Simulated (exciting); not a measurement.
**Electron–core-hole interaction in the S L₂,₃ spectrum of SnS**

How far do the exchange and direct terms reshape the S L₂,₃ edge of SnS?

Calculated with exciting sodium; X-ray absorption, core-level Bethe-Salpeter equation, exchange and statically screened direct term, Tamm-Dancoff, all-electron LAPW+lo LDA.

Most raw output is cut from this account.

**1. Set-up**

It takes space group Fm-3m (No. 225, cubic). Conventional cell: a = 5.800 Å, b = 5.800 Å, c = 5.800 Å, α = 90.00°, β = 90.00°, γ = 90.00°. Nearest to Sn lie 6 S at 2.90 Å. S has 6 Sn at 2.90 Å nearest. Farther neighbours and most contacts between anions are not listed.

As a file:

```cif
data_structure
_symmetry_space_group_name_H-M 'Fm-3m'
_symmetry_Int_Tables_number 225
_cell_length_a 5.8000
_cell_length_b 5.8000
_cell_length_c 5.8000
_cell_angle_alpha 90.000
_cell_angle_beta 90.000
_cell_angle_gamma 90.000
_cell_volume 195.11
loop_
_atom_site_label
_atom_site_type_symbol
_atom_site_symmetry_multiplicity
_atom_site_Wyckoff_symbol
_atom_site_fract_x
_atom_site_fract_y
_atom_site_fract_z
_atom_site_occupancy
Sn1 Sn 4 b 0.50000 0.00000 0.00000 1
S1 S 4 a 0.00000 0.00000 0.00000 1
```

Differences between curves are given as r.m.s. difference over r.m.s. height.

**2. The self-consistent potential**

The species files are the program's own, with muffin-tin radii set in the input.

File input.xml:

```
<input>
  <title>SnS</title>
  <structure speciespath="." autormt="false" epslat="1.0e-5">
    <crystal>
      <basevect>0.0000000000 5.4802057604 5.4802057604</basevect>
      <basevect>5.4802057604 0.0000000000 5.4802057604</basevect>
      <basevect>5.4802057604 5.4802057604 0.0000000000</basevect>
    </crystal>
    <species speciesfile="Sn.xml" rmt="2.300">
      <atom coord="0.5000000000 0.5000000000 0.5000000000"/>
    </species>
    <species speciesfile="S.xml" rmt="2.300">
      <atom coord="0.0000000000 0.0000000000 0.0000000000"/>
    </species>
  </structure>
  <groundstate do="fromscratch" xctype="LDA_PW" ngridk="4 4 4" rgkmax="7" gmaxvr="14" nempty="8" swidth="0.001" maxscl="100" epsengy="1e-5"/>
</input>
```

Run with:

```sh
$ OMP_NUM_THREADS=1 mpirun -n 2 exciting
```

Elapsed: 12 s, on 2 MPI ranks of AMD EPYC 9R14 (Zen 4), shared host.

The warnings file holds hints only, no warning.

The mesh shows a gap of 0.64 eV. Core levels (Dirac, from the valence top):

```
atom  level  energy (eV)
   S  1s1/2      -2391.0
   S  2s1/2       -204.9
   S  2p1/2       -151.4
   S  2p3/2       -150.2
```

**3. A richer basis for the empty states**

Each species file gets more local orbitals, built from u and its energy derivative at 0.15 Ha and u at 0.9 Ha.

input.xml is that of step 2.

File SPECIES.xml, added lines:

```
<lo l="L">  <!-- L = 0, 1, 2 -->
  <wf matchingOrder="0" trialEnergy="0.1500" searchE="false"/>
  <wf matchingOrder="1" trialEnergy="0.1500" searchE="false"/>
  <wf matchingOrder="0" trialEnergy="0.9000" searchE="false"/>
</lo>
```

Run with:

```sh
$ OMP_NUM_THREADS=1 mpirun -n 2 exciting
```

Wall time 12 s (2 MPI ranks).

Against the first ground state the total energy moves by -4 meV an atom and the gap by 0.01 eV.

**4. Screening, kernels and BSE for S atom 2**

The absorber has 6 Sn at 2.90 Å (octahedral, site symmetry m-3m).

input.xml, as its differences from that of step 3:

```diff
@@ -15,3 +15,19 @@
   </structure>
-  <groundstate do="fromscratch" xctype="LDA_PW" ngridk="4 4 4" rgkmax="7" gmaxvr="14" nempty="8" swidth="0.001" maxscl="100" epsengy="1e-5"/>
+  <groundstate do="skip" xctype="LDA_PW" ngridk="4 4 4" rgkmax="7" gmaxvr="14" nempty="8" swidth="0.001" maxscl="100" epsengy="1e-5"/>
+  <xs xstype="BSE" ngridk="4 4 4" ngridq="4 4 4" vkloff="0.097 0.273 0.493" rgkmax="7" nempty="23" gqmax="3" lmaxapwwf="5" lmaxemat="3" broad="0.01654" tevout="true">
+    <energywindow intv="5.100 6.763" points="452"/>
+    <screening screentype="full" nempty="41"/>
+    <BSE xas="true" xasspecies="2" xasatom="1" xasedge="L23" bsetype="singlet" nstlxas="1 19"/>
+    <qpointset>
+      <qpoint>0 0 0</qpoint>
+    </qpointset>
+    <plan>
+      <doonly task="xsgeneigvec"/>
+      <doonly task="writepmatxs"/>
+      <doonly task="scrgeneigvec"/>
+      <doonly task="scrwritepmat"/>
+      <doonly task="screen"/>
+      <doonly task="scrcoulint"/>
+    </plan>
+  </xs>
 </input>
```

File input.xml for the exchange start (cutoff and plan only):

```
  gqmax="2.5"
  <plan>
    <doonly task="exccoulint"/>
  </plan>
```

File input.xml for the last start (plan only):

```
  <plan>
    <doonly task="bse"/>
  </plan>
```

Run with:

```sh
$ OMP_NUM_THREADS=1 mpirun -n 2 exciting
$ OMP_NUM_THREADS=1 mpirun -n 2 exciting
$ OMP_NUM_THREADS=2 exciting
```

The job ended after 27 min (2 MPI ranks).

Wall time by task: xsgeneigvec 3.1 s, writepmatxs 6.1 s, scrgeneigvec 1.8 s, scrwritepmat 1.7 s, screen 58 s, scrcoulint 4.3 min, exccoulint 15 min, bse 6.4 min.

The S L₂,₃ spectrum of S atom 2 (energy from the Kohn–Sham onset, core level to the lowest empty state found on the meshes used, 150.70 eV; the shifted mesh sets it, since it comes nearer the band minimum than the ground-state mesh; Im ε scaled to the maximum of the singlet run; cut below the end of the band set):

```
E (eV)  Im ε
  -2.0  0.02
  -1.5  0.03
  -1.0  0.04
  -0.5  0.08
   0.0  0.14
   0.5  0.16
   1.0  0.18
   1.5  0.19
   2.0  0.19
   2.5  0.20
   3.0  0.21
   3.5  0.18
   4.0  0.17
   4.5  0.17
   5.0  0.17
   5.5  0.20
   6.0  0.24
   6.5  0.28
   7.0  0.32
   7.5  0.39
   8.0  0.50
   8.5  0.61
   9.0  0.73
   9.5  0.85
  10.0  0.94
  10.5  1.00
  11.0  0.96
  11.5  0.87
  12.0  0.79
  12.5  0.75
  13.0  0.78
  13.5  0.84
  14.0  0.92
  14.5  0.89
  15.0  0.86
  15.5  0.85
  16.0  0.82
  16.5  0.81
  17.0  0.80
  17.5  0.78
  18.0  0.78
  18.5  0.70
```

Maxima (height): 2.9 eV (0.21), 10.5 eV (1.00) and 14.1 eV (0.93).

The Hamiltonian has 7296 rows. The lowest groups of eigenvalues and the brightest ones, on the scale above. Core spinors bring spin-forbidden partners, so dark means forbidden by spin or by symmetry, and the shifted mesh splits states that symmetry would keep together:

```
energy (eV)  states within 10 meV  relative strength
     -0.175                     4               0.94
     -0.060                     4              0.019
     -0.038                     4              0.061
      0.013                     4              0.089
      0.091                     4               0.19
      0.226                     4               0.33
      8.613                     6               0.91
      9.554                     6               0.92
     10.422                    14               1.00
     10.816                     6               0.79
     13.030                    10               0.84
     13.964                     8               0.83
```

**5. Independent particles**

input.xml, as its differences from that of step 4:

```diff
@@ -19,3 +19,3 @@
     <screening screentype="full" nempty="41"/>
-    <BSE xas="true" xasspecies="2" xasatom="1" xasedge="L23" bsetype="singlet" nstlxas="1 19"/>
+    <BSE xas="true" xasspecies="2" xasatom="1" xasedge="L23" bsetype="IP" nstlxas="1 19"/>
     <qpointset>
@@ -24,8 +24,3 @@
     <plan>
-      <doonly task="xsgeneigvec"/>
-      <doonly task="writepmatxs"/>
-      <doonly task="scrgeneigvec"/>
-      <doonly task="scrwritepmat"/>
-      <doonly task="screen"/>
-      <doonly task="scrcoulint"/>
+      <doonly task="bse"/>
     </plan>
```

Run with:

```sh
$ OMP_NUM_THREADS=2 exciting
```

The job ended after 3 s (2 threads).

Maxima (height): 11.1 eV (0.81), 14.5 eV (0.88), 15.6 eV (0.89), 16.9 eV (0.88) and 18.1 eV (0.88); 1 lower ones aren't listed. Against the singlet run the r.m.s. difference is 21 %. The highest maximum lies at 15.6 eV (0.89), against 10.5 eV (1.00).

**6. Exchange alone**

input.xml, as its differences from that of step 5:

```diff
@@ -19,3 +19,3 @@
     <screening screentype="full" nempty="41"/>
-    <BSE xas="true" xasspecies="2" xasatom="1" xasedge="L23" bsetype="IP" nstlxas="1 19"/>
+    <BSE xas="true" xasspecies="2" xasatom="1" xasedge="L23" bsetype="RPA" nstlxas="1 19"/>
     <qpointset>
```

Run with:

```sh
$ OMP_NUM_THREADS=2 exciting
```

Elapsed: 6.4 min, on 2 threads.

Maxima (height): 3.1 eV (0.16), 11.2 eV (0.76), 15.7 eV (0.87), 17.0 eV (0.88) and 18.2 eV (0.89). The spectrum differs from the independent-particle run by 5 % r.m.s. The highest maximum lies at 18.2 eV (0.89), against 15.6 eV (0.89).

**7. Direct term alone**

input.xml, as its differences from that of step 6:

```diff
@@ -19,3 +19,3 @@
     <screening screentype="full" nempty="41"/>
-    <BSE xas="true" xasspecies="2" xasatom="1" xasedge="L23" bsetype="RPA" nstlxas="1 19"/>
+    <BSE xas="true" xasspecies="2" xasatom="1" xasedge="L23" bsetype="triplet" nstlxas="1 19"/>
     <qpointset>
```

Run with:

```sh
$ OMP_NUM_THREADS=2 exciting
```

Elapsed: 6.1 min, on 2 threads.

Maxima (height): 2.9 eV (0.22), 10.4 eV (1.05) and 14.1 eV (0.93). Against the singlet run the r.m.s. difference is 5 %. The highest maximum lies at 10.4 eV (1.05), against 10.5 eV (1.00).

**8. Broadening**

Changed against the first singlet run: half width (eV) from 0.45 to 0.11.

input.xml, as its differences from that of step 7:

```diff
@@ -16,6 +16,6 @@
   <groundstate do="skip" xctype="LDA_PW" ngridk="4 4 4" rgkmax="7" gmaxvr="14" nempty="8" swidth="0.001" maxscl="100" epsengy="1e-5"/>
-  <xs xstype="BSE" ngridk="4 4 4" ngridq="4 4 4" vkloff="0.097 0.273 0.493" rgkmax="7" nempty="23" gqmax="3" lmaxapwwf="5" lmaxemat="3" broad="0.01654" tevout="true">
-    <energywindow intv="5.100 6.763" points="452"/>
+  <xs xstype="BSE" ngridk="4 4 4" ngridq="4 4 4" vkloff="0.097 0.273 0.493" rgkmax="7" nempty="23" gqmax="3" lmaxapwwf="5" lmaxemat="3" broad="0.00404" tevout="true">
+    <energywindow intv="5.100 6.763" points="1234"/>
     <screening screentype="full" nempty="41"/>
-    <BSE xas="true" xasspecies="2" xasatom="1" xasedge="L23" bsetype="triplet" nstlxas="1 19"/>
+    <BSE xas="true" xasspecies="2" xasatom="1" xasedge="L23" bsetype="singlet" nstlxas="1 19"/>
     <qpointset>
```

Run with:

```sh
$ OMP_NUM_THREADS=2 exciting
```

The job ended after 6.7 min (2 threads).

The spectrum differs from the singlet run by 11 % r.m.s. The highest maximum lies at 10.4 eV (1.23), against 10.5 eV (1.00). Only the width of each line changes; the area stays. A table step wider than the lines misses their tops.

```
E (eV)  first run  this run
  -2.0       0.02      0.01
  -1.0       0.04      0.01
   0.0       0.14      0.14
   1.0       0.18      0.22
   2.0       0.19      0.17
   3.0       0.21      0.25
   4.0       0.17      0.15
   5.0       0.17      0.13
   6.0       0.24      0.22
   7.0       0.32      0.23
   8.0       0.50      0.49
   9.0       0.73      0.75
  10.0       0.94      1.11
  11.0       0.96      1.03
  12.0       0.79      0.77
  13.0       0.78      0.87
  14.0       0.92      1.17
  15.0       0.86      0.84
  16.0       0.82      0.80
  17.0       0.80      0.84
  18.0       0.78      0.96
```

**9. The levels of theory side by side**

```
      level  curve passes 0.15 (eV)  highest maximum (eV)  its height
         IP                     2.0                  15.6        0.89
        RPA                     2.3                  18.2        0.89
direct only                     0.1                  10.4        1.05
    singlet                     0.3                  10.5        1.00
```

```
E (eV)    IP   RPA  direct only  singlet
  -2.0  0.01  0.01         0.02     0.02
  -1.0  0.02  0.02         0.04     0.04
   0.0  0.06  0.06         0.15     0.14
   1.0  0.13  0.13         0.19     0.18
   2.0  0.15  0.15         0.20     0.19
   3.0  0.17  0.16         0.22     0.21
   4.0  0.13  0.13         0.18     0.17
   5.0  0.12  0.12         0.19     0.17
   6.0  0.16  0.14         0.26     0.24
   7.0  0.20  0.19         0.35     0.32
   8.0  0.30  0.27         0.55     0.50
   9.0  0.45  0.41         0.81     0.73
  10.0  0.63  0.57         1.01     0.94
  11.0  0.81  0.75         0.99     0.96
  12.0  0.72  0.69         0.80     0.79
  13.0  0.67  0.64         0.80     0.78
  14.0  0.80  0.76         0.92     0.92
  15.0  0.87  0.84         0.84     0.86
  16.0  0.87  0.86         0.79     0.82
  17.0  0.88  0.88         0.77     0.80
  18.0  0.87  0.88         0.74     0.78
```

**10. Summary of results**

```json
{"absorber and edge": "S L₂,₃, atom 2", "surroundings": "6 Sn at 2.90 Å (octahedral, site symmetry m-3m)", "first bright state": "-0.17 eV from the Kohn–Sham onset, on this mesh", "highest maximum": "10.5 eV", "cost of the BSE run": "27 min on 2 MPI ranks of AMD EPYC 9R14 (Zen 4), shared host; the last task ran on as many threads"}
```

Is a core exciton bound? Undecided on this mesh: the first bright state (over 5 % of the brightest) lies at -0.17 eV from the Kohn–Sham onset. Changing the half width (eV) from 0.45 to 0.11 alters the spectrum by 11 % r.m.s. Exchange alone changes the independent-particle spectrum by 5 % r.m.s. Leaving exchange out of the full kernel changes the spectrum by 5 % r.m.s. A mesh of 64 points doesn't converge binding energies, and fine structure above the first lines is partly noise of the mesh. The kernel cutoff is low for a compact core orbital, so the effect of exchange is a lower bound. The zero comes from the shifted mesh, which comes near the band minimum without meeting it. The conduction states carry no spin here, so the exchange coupling to the spinor core hole is only partly held. The Kohn–Sham onset, 151 eV, is no photon energy (tabulated edge of the element: 162.5 eV): the scale needs a rigid shift. No quasiparticle correction widens the gap or stretches the bands. Vibrations and energy-dependent lifetimes are left out. The structure is a published determination, not relaxed.

[Logs are printed without paths, hosts, clocks, repeated set-up lines and the standing remarks that a program may print on its own settings, such as how far it seeks lower states.]

[Hosts, paths, dates, database ids (printed as entryN), source tags and the programs' standing remarks are cut or masked in the printed files.]
